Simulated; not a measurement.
# Simulated XPS, UPS and emission spectra of CdH9C3NCl3, part 2 of 5

Wanted: projected DOS of CdH9C3NCl3, weighted into photoemission and X-ray emission spectra, at several levels of theory. Spin–orbit coupling is left out of the bands unless a step names it.

DFT, PBEsol, plane-wave PAW, default files, scalar-relativistic (the session's first sound run).

So far: Starting point; Self-consistent run, DOS and bands.

**2. Self-consistent run, DOS and bands (continued)**

This run's widths, added to any smearing of the DOS itself: Gaussian 0.6 eV, Lorentzian 0.05 eV plus 0.03 an eV of depth. Table of intensity by binding energy, zero at the Fermi level; values in % of the maximum within 13 eV:

| binding energy (eV) | 21.2 eV | 150 eV | 1486.7 eV | 8047.8 eV |
| --- | --- | --- | --- | --- |
| -1 | 0.767 | 0.714 | 0.210 | 0.238 |
| 0 | 50.7 | 47.2 | 9.50 | 8.34 |
| 1 | 39.8 | 41.0 | 8.07 | 7.27 |
| 2 | 17.6 | 18.0 | 3.68 | 3.81 |
| 3 | 15.6 | 16.0 | 4.74 | 13.3 |
| 4 | 52.7 | 14.3 | 1.54 | 2.05 |
| 5 | 12.4 | 4.26 | 3.61 | 3.79 |
| 6 | 29.6 | 31.9 | 89.7 | 89.6 |
| 7 | 40.6 | 17.8 | 9.64 | 10.1 |
| 8 | 2.27 | 1.50 | 1.32 | 1.63 |
| 9 | 5.58 | 5.43 | 1.37 | 2.34 |
| 10 | 2.08 | 2.48 | 0.824 | 1.84 |
| 11 | 0.380 | 1.80 | 0.974 | 3.14 |
| 12 | - | 10.7 | 6.02 | 22.4 |
| 13 | - | 44.7 | 21.2 | 78.0 |
| 14 | - | 3.70 | 1.76 | 6.32 |
| 15 | - | 1.09 | 0.526 | 1.78 |
| 16 | - | 0.649 | 0.287 | 0.892 |
| 17 | - | 0.678 | 0.230 | 0.618 |
| 18 | - | 1.88 | 0.421 | 0.851 |
| 19 | - | 11.4 | 2.16 | 3.71 |
| 20 | - | 1.80 | 0.374 | 0.699 |

Maxima picked by a test of local sharpness, so broad peaks and shoulders can be missing; peaks within 0.45 eV of a curve's cut are left out. Valence peaks, by row:

| photon energy (eV) | binding energy (eV) | height (% of the maximum within 13 eV) | main shell | its share (%) |
| --- | --- | --- | --- | --- |
| 21.2 | 9.35 | 8.903 | H 1s | 44.87 |
| 21.2 | 6.75 | 50.51 | C 2p | 45.42 |
| 21.2 | 4.25 | 65.25 | C 2p | 64.9 |
| 21.2 | 3 | 15.73 | Cl 3p | 85.01 |
| 21.2 | 1.5 | 47.94 | Cl 3p | 97.47 |
| 21.2 | 0.4 | 100 | Cl 3p | 91.57 |
| 150 | 19 | 11.53 | N 2s | 67.92 |
| 150 | 12.8 | 52.6 | Cl 3s | 66.19 |
| 150 | 9.35 | 8.751 | C 2s | 49.16 |
| 150 | 6.2 | 37.2 | Cd 4d | 80.27 |
| 150 | 4.25 | 17.61 | C 2p | 67.14 |
| 150 | 2.95 | 16.23 | Cl 3p | 86.57 |
| 150 | 1.5 | 49.5 | Cl 3p | 98.52 |
| 150 | 0.4 | 100 | Cl 3p | 95.58 |
| 1487 | 12.75 | 26.79 | Cl 3s | 89.41 |
| 1487 | 6.15 | 100 | Cd 4d | 98.92 |
| 1487 | 3 | 4.796 | Cl 3p | 52.05 |
| 1487 | 1.5 | 9.522 | Cl 3p | 91.58 |
| 1487 | 0.4 | 20.09 | Cl 3p | 85.09 |
| 8048 | 12.75 | 99.55 | Cl 3s | 95.03 |
| 8048 | 6.15 | 100 | Cd 4d | 97.54 |
| 8048 | 3 | 13.45 | Cd 5s | 64.18 |
| 8048 | 1.5 | 8.792 | Cl 3p | 82.71 |
| 8048 | 0.4 | 17.47 | Cl 3p | 81.58 |

The intensity has structure finer than the step of the table below, so its rows give means over 1 eV, whole bins alone (the curve runs from -20.5 to 1.43 eV). Peaks (eV: height): Cl K-beta -0.5: 99.5; Cl K-beta, E along x -0.5: 111; Cl K-beta, E along y -0.5: 111; Cl K-beta, E along z -1.5: 78.0, -0.4: 77.4; Cl L2,3 -12.7: 99.2.

Shapes are the site's partial DOS without matrix elements, which overweights lines from ligand s bands. The intensity by emission energy less the core level's binding energy, zero at the Fermi level; means over each step; 7 of 13 lines; values in % of the unpolarised maximum:

| emission energy less the core level's binding energy (eV) | Cl K-beta | Cl K-beta, E along x | Cl K-beta, E along y | Cl K-beta, E along z | Cl L2,3 | N K | N K, E along x |
| --- | --- | --- | --- | --- | --- | --- | --- |
| -19 | 0.0744 | 0.0746 | 0.0746 | 0.0739 | 0.193 | 0.147 | 0.202 |
| -18 | 0.0838 | 0.0840 | 0.0840 | 0.0832 | 0.273 | 0.202 | 0.281 |
| -17 | 0.0953 | 0.0957 | 0.0957 | 0.0945 | 0.419 | 0.301 | 0.425 |
| -16 | 0.110 | 0.111 | 0.111 | 0.108 | 0.724 | 0.506 | 0.727 |
| -15 | 0.130 | 0.132 | 0.132 | 0.126 | 1.56 | 1.08 | 1.58 |
| -14 | 0.166 | 0.174 | 0.174 | 0.150 | 5.95 | 4.42 | 6.57 |
| -13 | 0.251 | 0.283 | 0.283 | 0.188 | 60.4 | 35.4 | 53.1 |
| -12 | 0.246 | 0.261 | 0.261 | 0.218 | 23.4 | 7.85 | 11.7 |
| -11 | 0.266 | 0.267 | 0.267 | 0.262 | 2.77 | 1.54 | 2.17 |
| -10 | 0.334 | 0.334 | 0.334 | 0.334 | 1.08 | 0.968 | 1.21 |
| -9 | 0.448 | 0.446 | 0.446 | 0.452 | 0.624 | 1.23 | 1.34 |
| -8 | 0.673 | 0.665 | 0.665 | 0.689 | 0.366 | 3.90 | 4.03 |
| -7 | 1.60 | 1.56 | 1.56 | 1.66 | 0.466 | 56.9 | 53.0 |
| -6 | 3.07 | 2.95 | 2.95 | 3.30 | 1.16 | 12.6 | 8.85 |
| -5 | 2.37 | 2.38 | 2.38 | 2.35 | 0.221 | 5.35 | 6.92 |
| -4 | 5.12 | 5.29 | 5.29 | 4.79 | 0.324 | 16.5 | 24.0 |
| -3 | 16.2 | 15.8 | 15.8 | 16.9 | 1.13 | 1.13 | 1.33 |
| -2 | 34.7 | 29.4 | 29.4 | 45.3 | 0.186 | 0.907 | 0.578 |
| -1 | 70.3 | 71.6 | 71.6 | 67.7 | 0.135 | 3.42 | 0.682 |
| 0 | 59.0 | 64.2 | 64.2 | 48.4 | 0.0804 | 29.6 | 0.432 |

Shapes are the site's partial DOS without matrix elements, which overweights lines from ligand s bands. Emission peaks, by row:

| line | energy (eV) | height (%) |
| --- | --- | --- |
| Cl K-beta | -2.9 | 19.16 |
| Cl K-beta | -1.4 | 60.85 |
| Cl K-beta | -0.45 | 100 |
| Cl K-beta, E along x | -2.95 | 18.62 |
| Cl K-beta, E along x | -0.45 | 111.5 |
| Cl K-beta, E along y | -2.95 | 18.62 |
| Cl K-beta, E along y | -0.45 | 111.5 |
| Cl K-beta, E along z | -6.2 | 3.987 |
| Cl K-beta, E along z | -2.8 | 20.84 |
| Cl K-beta, E along z | -1.5 | 78.44 |
| Cl K-beta, E along z | -0.4 | 77.52 |
| Cl L2,3 | -12.7 | 100 |
| N K | -12.9 | 54.4 |
| N K | -6.8 | 100 |
| N K | -4.25 | 33.13 |
| N K | -0.1 | 59.38 |
| N K, E along x | -12.9 | 81.53 |
| N K, E along x | -6.85 | 94.95 |
| N K, E along x | -4.25 | 48.64 |
| N K, E along y | -12.9 | 81.53 |
| N K, E along y | -6.85 | 94.95 |
| N K, E along y | -4.25 | 48.64 |
| N K, E along z | -6.7 | 129.7 |
| N K, E along z | -0.1 | 161.5 |
| C K | -9.35 | 9.73 |
| C K | -6.8 | 60.26 |
| C K | -4.3 | 100 |
| C K, E along x | -19 | 7.199 |
| C K, E along x | -9.35 | 14.34 |
| C K, E along x | -6.85 | 63.96 |
| C K, E along x | -4.25 | 90.9 |
| C K, E along y | -19 | 7.199 |
| C K, E along y | -9.35 | 14.34 |
| C K, E along y | -6.85 | 63.96 |
| C K, E along y | -4.25 | 90.9 |
| C K, E along z | -6.7 | 64.41 |
| C K, E along z | -4.45 | 136.3 |
| C K, E along z | -0.1 | 7.958 |

Recipe: projected DOS times atomic cross section and asymmetry factor (unpolarised light, 60° from the beam), occupied states only, Fermi edge at 20 K, a Lorentzian width of 0.05 eV growing by 0.03 eV per eV of binding energy, and a resolution of 0.6 eV. Curves are cut 10 eV under the photon energy, above any shell that the free atom's threshold puts out of reach, or at the lower edge of the window: 11.2 eV at 21.2 eV, 20.5 eV at 150 eV, 20.5 eV at 1486.7 eV and 20.5 eV at 8047.8 eV. A star in tables and legends marks shells that hold the states left over by the projection (0.9 % of the filled ones), a stand-in for orbitals that the files don't project on. Matrix elements of the solid and inelastic losses aren't modelled, nor non-dipole terms, which matter above 3 keV.

How the area divides among the shells (%):

| shell | 21.2 eV | 150 eV | 1486.7 eV | 8047.8 eV |
| --- | --- | --- | --- | --- |
| C 2s | 0.5 | 8.4 | 2.4 | 2.3 |
| C 2p | 25.3 | 7.2 | 0.2 | 0.0 |
| Cd 5s | 0.0 | 0.3 | 0.6 | 3.6 |
| Cd 4d | 8.6 | 10.3 | 61.1 | 38.1 |
| Cl 3s | 0.0 | 14.9 | 18.2 | 45.4 |
| Cl 3p | 46.6 | 47.2 | 15.3 | 8.1 |
| H 1s | 11.0 | 1.2 | 0.1 | 0.0 |
| N 2s | 0.0 | 4.4 | 1.7 | 1.8 |
| N 2p | 7.9 | 6.1 | 0.2 | 0.0 |

Cross sections used, in Mb an electron:

| shell | 21.2 eV | 150 eV | 1486.7 eV | 8047.8 eV |
| --- | --- | --- | --- | --- |
| C 2s | 0.58 | 0.084 | 3.1e-4 | 2.0e-6 |
| C 2p | 2.7 | 0.024 | 9.8e-6 | 1.2e-8 |
| Cd 5s | 0.0084 | 0.012 | 3.6e-4 | 1.4e-5 |
| Cd 4d | 0.96 | 0.037 | 0.0026 | 1.1e-5 |
| Cl 3s | - | 0.079 | 0.0012 | 2.0e-5 |
| Cl 3p | 2.7 | 0.088 | 3.8e-4 | 1.4e-6 |
| H 1s | 1.9 | 0.0055 | 3.0e-6 | 9.6e-9 |
| N 2s | - | 0.12 | 5.8e-4 | 4.1e-6 |
| N 2p | 3.1 | 0.053 | 2.8e-5 | 3.6e-8 |

At the Fermi level the DOS is 14.22 states/eV a cell, and on the broadened curves N 2p holds 55 % of the total there.

**3. With RPBE**

This step: DFT, RPBE, plane-wave PAW, default files, scalar-relativistic.

The run is repeated with RPBE on the same cell, to see how much the levels hang on the functional.

input.yaml reads:

```yaml
crystal:
  lattice:
    - [9.2971199558, 0.0, 0.0]
    - [-4.6485599779, 8.0515420638, 0.0]
    - [0.0, 0.0, 6.826669]
  atoms:
    - { symbol: Cd, position: [0.0, 0.0, 0.5] }
    - { symbol: Cd, position: [0.0, 0.0, 0.0] }
    - { symbol: Cl, position: [0.256587, 0.151859, 0.25] }
    - { symbol: Cl, position: [0.848141, 0.104728, 0.25] }
    - { symbol: Cl, position: [0.895272, 0.743413, 0.25] }
    - { symbol: Cl, position: [0.743413, 0.848141, 0.75] }
    - { symbol: Cl, position: [0.151859, 0.895272, 0.75] }
    - { symbol: Cl, position: [0.104728, 0.256587, 0.75] }
    - { symbol: "N", position: [0.3333333333, 0.6666666667, 0.25] }
    - { symbol: "N", position: [0.6666666667, 0.3333333333, 0.75] }
    - { symbol: C, position: [0.459117, 0.620073, 0.25] }
    - { symbol: C, position: [0.379927, 0.839044, 0.25] }
    - { symbol: C, position: [0.160956, 0.540883, 0.25] }
    - { symbol: C, position: [0.540883, 0.379927, 0.75] }
    - { symbol: C, position: [0.620073, 0.160956, 0.75] }
    - { symbol: C, position: [0.839044, 0.459117, 0.75] }
    - { symbol: H, position: [0.559899, 0.459484, 0.621727] }
    - { symbol: H, position: [0.540516, 0.100415, 0.621727] }
    - { symbol: H, position: [0.899585, 0.440101, 0.621727] }
    - { symbol: H, position: [0.440101, 0.540516, 0.121727] }
    - { symbol: H, position: [0.459484, 0.899585, 0.121727] }
    - { symbol: H, position: [0.100415, 0.559899, 0.121727] }
    - { symbol: H, position: [0.440101, 0.540516, 0.378273] }
    - { symbol: H, position: [0.459484, 0.899585, 0.378273] }
    - { symbol: H, position: [0.100415, 0.559899, 0.378273] }
    - { symbol: H, position: [0.559899, 0.459484, 0.878273] }
    - { symbol: H, position: [0.540516, 0.100415, 0.878273] }
    - { symbol: H, position: [0.899585, 0.440101, 0.878273] }
    - { symbol: H, position: [0.583693, 0.729312, 0.25] }
    - { symbol: H, position: [0.270688, 0.854381, 0.25] }
    - { symbol: H, position: [0.145619, 0.416307, 0.25] }
    - { symbol: H, position: [0.416307, 0.270688, 0.75] }
    - { symbol: H, position: [0.729312, 0.145619, 0.75] }
    - { symbol: H, position: [0.854381, 0.583693, 0.75] }
kpoints:
  mp_grid: { grid: [3, 3, 4] }
  band_path:
    path:
      - [[0.0, 0.0, 0.0], [0.5, 0.0, 0.0], [0.333333, 0.333333, 0.0], [0.0, 0.0, 0.0], [0.0, 0.0, 0.5], [0.5, 0.0, 0.5], [0.333333, 0.333333, 0.5], [0.0, 0.0, 0.5]]
      - [[0.5, 0.0, 0.5], [0.5, 0.0, 0.0]]
      - [[0.333333, 0.333333, 0.5], [0.333333, 0.333333, 0.0]]
    npoints: 6
scf:
  occupations: { method: fermi_dirac, width: 0.05 }
  n_extra_bands: 40
hamiltonian:
  xc: rpbe
  pseudopotentials: { kind: paw }
output:
  forces: true
  stress: true
  dos:
    projected:
      site_lists:
        Cd1: [0, 1]
        Cl3: [2, 3, 4, 5, 6, 7]
        N9: [8, 9]
        C11: [10, 11, 12, 13, 14, 15]
        H17: [16, 17, 18, 19, 20, 21, 22, 23, 24, 25, 26, 27]
        H29: [28, 29, 30, 31, 32, 33]
    de: 0.05
    e_range: [-30, 12]
    nscf_kmesh: { grid: [6, 6, 8] }
  fatbands: true
```

The run is started by

```bash
> dft run input.yaml --threads 4 --pin off --max-ram 8192MiB --backend cpu --events-out ev --progress --plain --runs-dir out
```

Numbers of over 12 decimals in the logs are rounded to 6 here.

Output:

```text
[...]
Crystal: 34 atoms, lattice volume = 511.018 Å³
Basis set: ecut = 420 eV, 10007 PW (Γ), exchange–correlation on 128×128×96 points (8 copies of the dense FFT grid, shifted against one another)
Bands: 107, of which v1, the nominal top of the filled ones, is band 67 counted from 1 (66 counted from 0)
Symmetry: 12 space group operations
[...]
k-points: 9 of 36
[...]
SCF iter   1: F=—  HF=-25608.553593 eV  |F-HF|=—  |Δ(HF+E_count)|=         —  Δρ=1.40e-2  dr2=1.42e0  ethr=1.77e-3  ⟨swp⟩=5.9  Hψ=4287  notcnv=0  defer=171
[...]
SCF iter  17: F=-25608.195593 eV  HF=-25608.195593 eV  |F-HF|=2.29e-9  |Δ(HF+E_count)|=   1.47e-7  Δρ=7.43e-7  dr2=3.47e-9  ethr=7.46e-11  ⟨swp⟩=13.3  Hψ=6121  notcnv=0
SCF 1 converged in 17 iterations: F = -25608.195593 eV  dr2 = 3.47e-9
[...]
NSCF: frozen V_eff on 57 k-points
[...]
SCF converged after 17 iterations
Free energy (F): -25608.195593 eV
[...]
Internal energy: -25608.075846 eV  (E = F + TS)
E sigma→0 (E₀):  -25608.135720 eV
Entropy (-TS):   -0.119748 eV (-3.522 meV/atom)
Fermi energy:    -0.018832 eV
[...]
--- Forces (eV/Å), atoms counted from 1 ---
  atom   1  Cd     0.00000000    -0.00000000     0.00000000
  atom   2  Cd    -0.00000000    -0.00000000     0.00000000
  atom   3  Cl     0.06637580     0.09673880     0.00000000
  atom   4  Cl    -0.11696616     0.00911373    -0.00000000
  atom   5  Cl     0.05059036    -0.10585253     0.00000000
  atom   6  Cl    -0.06637580    -0.09673880    -0.00000000
  atom   7  Cl     0.11696616    -0.00911373     0.00000000
  atom   8  Cl    -0.05059036     0.10585253    -0.00000000
  atom   9  N     -0.00000000    -0.00000000     0.00000000
  atom  10  N      0.00000000     0.00000000    -0.00000000
  atom  11  C     -0.10451808     0.11187438    -0.00000000
  atom  12  C     -0.04462702    -0.14645250     0.00000000
  atom  13  C      0.14914509     0.03457812    -0.00000000
  atom  14  C      0.10451808    -0.11187438     0.00000000
  atom  15  C      0.04462702     0.14645250    -0.00000000
  atom  16  C     -0.14914509    -0.03457812     0.00000000
  atom  17  H     -0.09706305     0.04653085    -0.06849540
  atom  18  H      0.00823463    -0.10732450    -0.06849540
  atom  19  H      0.08882843     0.06079364    -0.06849540
  atom  20  H      0.09706305    -0.04653085    -0.06849540
  atom  21  H     -0.00823463     0.10732450    -0.06849540
  atom  22  H     -0.08882843    -0.06079364    -0.06849540
  atom  23  H      0.09706305    -0.04653085     0.06849540
  atom  24  H     -0.00823463     0.10732450     0.06849540
  atom  25  H     -0.08882843    -0.06079364     0.06849540
  atom  26  H     -0.09706305     0.04653085     0.06849540
  atom  27  H      0.00823463    -0.10732450     0.06849540
  atom  28  H      0.08882843     0.06079364     0.06849540
  atom  29  H     -0.05049600    -0.10777181    -0.00000000
  atom  30  H      0.11858112     0.01015508     0.00000000
  atom  31  H     -0.06808512     0.09761673     0.00000000
  atom  32  H      0.05049600     0.10777181     0.00000000
  atom  33  H     -0.11858112    -0.01015508     0.00000000
  atom  34  H      0.06808512    -0.09761673    -0.00000000
  max |Σ_I F_I| component: 8.33e-17 eV/Å
--- Stress (GPa, compression-positive) ---
        1.123228      -0.000000       0.000000
        0.000000       1.123228      -0.000000
       -0.000000      -0.000000       1.022432
  P = ⅓ Tr σ = 1.0896 GPa (10.896 kbar)
--- Band table (eV; the first three rows and the last of 9) ---
  k-point 0: bands = [... 63 lower, -0.2312, -0.2045, -0.1617, -0.1617, 0.2313, 4.0569, 4.8056, 5.5332, ... 36 higher]
  k-point 1: bands = [... 63 lower, -0.2551, -0.2509, -0.2183, -0.2183, 0.1412, 4.3466, 4.7016, 5.9810, ... 36 higher]
  k-point 2: bands = [... 63 lower, -0.3240, -0.3240, -0.3240, -0.0524, -0.0524, 4.6605, 4.6605, 6.3438, ... 36 higher]
  k-point 8: bands = [... 63 lower, -0.3740, -0.3232, -0.3232, -0.0181, -0.0181, 4.7951, 4.7951, 6.5749, ... 36 higher]
```

It took 77 s on 4 threads of AMD EPYC 7B13 (Zen 3), shared host; peak memory 2.3 GiB.

Numbers from this step:

- free energy: -25608.1956 eV
- energy at zero smearing: -25608.1357 eV
- smearing term TS: 0.1197 eV
- Fermi energy: -0.01883 eV
- pressure: 1.090 GPa
- share of occupied states in no projected shell: 0.0098 of the occupied states in the window
- DOS at the Fermi level: 15.05 states/eV/cell

The electronic bands at the labelled points (eV, zero at the Fermi level; # counts the bands kept):

| point | #44 | #45 | #46 | #47 | #48 | #49 | #50 | #51 |
| --- | --- | --- | --- | --- | --- | --- | --- | --- |
| Γ | -0.21 | -0.19 | -0.14 | -0.14 | 0.25 | 4.08 | 4.82 | 5.55 |
| halfway | -0.21 | -0.19 | -0.17 | -0.15 | 0.18 | 4.24 | 4.81 | 5.64 |
| M | -0.20 | -0.19 | -0.15 | -0.11 | 0.08 | 4.46 | 4.80 | 5.50 |
| halfway | -0.20 | -0.19 | -0.16 | -0.08 | 0.06 | 4.48 | 4.80 | 5.54 |
| K | -0.19 | -0.18 | -0.18 | -0.01 | -0.01 | 4.51 | 4.79 | 5.63 |
| halfway | -0.20 | -0.19 | -0.17 | -0.15 | 0.16 | 4.29 | 4.81 | 5.67 |
| Γ | -0.21 | -0.19 | -0.14 | -0.14 | 0.25 | 4.08 | 4.82 | 5.55 |
| halfway | -0.24 | -0.23 | -0.20 | -0.20 | 0.16 | 4.37 | 4.72 | 6.00 |
| A | -0.30 | -0.30 | -0.30 | -0.03 | -0.03 | 4.68 | 4.68 | 6.36 |
| halfway | -0.34 | -0.30 | -0.30 | -0.02 | -0.02 | 4.74 | 4.74 | 6.47 |
| L | -0.35 | -0.30 | -0.30 | 0.00 | 0.00 | 4.80 | 4.80 | 6.55 |
| halfway | -0.35 | -0.30 | -0.30 | 0.00 | 0.00 | 4.81 | 4.81 | 6.57 |
| H | -0.35 | -0.30 | -0.30 | 0.00 | 0.00 | 4.81 | 4.81 | 6.59 |
| halfway | -0.35 | -0.30 | -0.30 | -0.01 | -0.01 | 4.75 | 4.75 | 6.50 |
| A | -0.30 | -0.30 | -0.30 | -0.03 | -0.03 | 4.68 | 4.68 | 6.36 |
| jump to L | -0.35 | -0.30 | -0.30 | 0.00 | 0.00 | 4.80 | 4.80 | 6.55 |
| halfway | -0.24 | -0.24 | -0.20 | -0.05 | 0.03 | 4.61 | 4.81 | 5.83 |
| M | -0.20 | -0.19 | -0.15 | -0.11 | 0.08 | 4.46 | 4.80 | 5.50 |
| jump to H | -0.35 | -0.30 | -0.30 | 0.00 | 0.00 | 4.81 | 4.81 | 6.59 |
| halfway | -0.24 | -0.24 | -0.24 | -0.01 | -0.01 | 4.64 | 4.83 | 5.90 |
| K | -0.19 | -0.18 | -0.18 | -0.01 | -0.01 | 4.51 | 4.79 | 5.63 |

Of the projections kept (Cd s, Cd d, Cl p, N s, N p, C s, C p, H s, not projected), the largest for each band there; the rest of the weight can lie on other orbitals:

| point | #44 | #45 | #46 | #47 | #48 | #49 | #50 | #51 |
| --- | --- | --- | --- | --- | --- | --- | --- | --- |
| Γ | Cl p 0.95 | Cl p 0.99 | Cl p 0.95 | Cl p 0.95 | N p 0.63 | Cd s 0.45 | Cd s 0.65 | not projected 0.60 |
| M | Cl p 0.95 | Cl p 0.99 | Cl p 0.95 | N p 0.62 | N p 0.59 | Cd s 0.57 | Cd s 0.65 | not projected 0.40 |
| K | Cl p 1.00 | Cl p 0.94 | Cl p 0.94 | N p 0.58 | N p 0.58 | Cd s 0.60 | Cd s 0.65 | not projected 0.41 |
| Γ | Cl p 0.95 | Cl p 0.99 | Cl p 0.95 | Cl p 0.95 | N p 0.63 | Cd s 0.45 | Cd s 0.65 | not projected 0.60 |
| A | Cl p 0.94 | Cl p 0.94 | Cl p 0.94 | N p 0.62 | N p 0.62 | Cd s 0.58 | Cd s 0.58 | not projected 0.47 |
| L | Cl p 0.99 | Cl p 0.94 | Cl p 0.94 | N p 0.54 | N p 0.54 | Cd s 0.61 | Cd s 0.61 | not projected 0.53 |

This run's widths, added to any smearing of the DOS itself: Gaussian 0.2 eV, Lorentzian 0.1 eV plus 0.03 an eV of depth. Intensity against binding energy, zero at the Fermi level; values in % of the maximum within 13 eV:

| binding energy (eV) | 21.2 eV | 150 eV | 1486.7 eV | 5950 eV | 9251.7 eV |
| --- | --- | --- | --- | --- | --- |
| -1 | 0.885 | 0.834 | 0.221 | 0.226 | 0.208 |
| 0 | 30.8 | 26.1 | 4.74 | 4.04 | 3.37 |
| 1 | 16.9 | 17.3 | 3.38 | 2.97 | 2.59 |
| 2 | 8.92 | 9.02 | 1.90 | 1.95 | 1.91 |
| 3 | 12.4 | 13.0 | 3.85 | 8.18 | 11.2 |
| 4 | 37.2 | 9.87 | 1.16 | 1.39 | 1.38 |
| 5 | 6.65 | 2.37 | 2.51 | 2.61 | 2.20 |
| 6 | 18.9 | 19.3 | 74.6 | 74.5 | 60.3 |
| 7 | 29.3 | 12.5 | 5.77 | 6.05 | 5.17 |
| 8 | 1.59 | 1.08 | 1.12 | 1.32 | 1.21 |
| 9 | 2.32 | 2.40 | 0.854 | 1.28 | 1.36 |
| 10 | 1.49 | 1.90 | 0.690 | 1.31 | 1.51 |
| 11 | 0.331 | 1.46 | 0.819 | 2.11 | 2.62 |
| 12 | - | 6.32 | 3.68 | 10.8 | 13.8 |
| 13 | - | 38.2 | 16.9 | 48.6 | 62.2 |
| 14 | - | 2.84 | 1.36 | 3.82 | 4.87 |
| 15 | - | 0.919 | 0.451 | 1.21 | 1.53 |
| 16 | - | 0.547 | 0.249 | 0.623 | 0.774 |
| 17 | - | 0.547 | 0.196 | 0.436 | 0.527 |
| 18 | - | 1.25 | 0.301 | 0.542 | 0.617 |
| 19 | - | 10.6 | 2.04 | 3.12 | 3.36 |
| 20 | - | 1.39 | 0.302 | 0.497 | 0.550 |

Spectra as before, but with a recipe of its own (widths, and in some runs the light), which changes peak heights and what is resolved: Gaussian 0.2 eV, Lorentzian 0.1 eV plus 0.03 times the binding energy, unpolarised light, analyser at 90°, Fermi edge at 77 K; some photon energies differ too.

The two runs compared:

| quantity | this run | base run | difference |
| --- | --- | --- | --- |
| DOS at the Fermi level (states/eV/cell) | 15.052 | 14.216 | 0.837 |

[end of part 2 of 5]

[Logs are printed without paths, hosts, clocks, repeated set-up lines and the standing remarks that a program may print on its own settings, such as how far it seeks lower states.]

[Hosts, paths, dates, database ids (printed as entryN), source tags and the programs' standing remarks are cut or masked in the printed files.]

[Maps of the electrostatic potential energy from the program leave out the sawtooth potential of an applied field or a dipole correction, so their vacuum need not be flat; work functions include it.]

[Peak lists hold at most the 14 tallest peaks of each spectrum; further lines can be left out.]
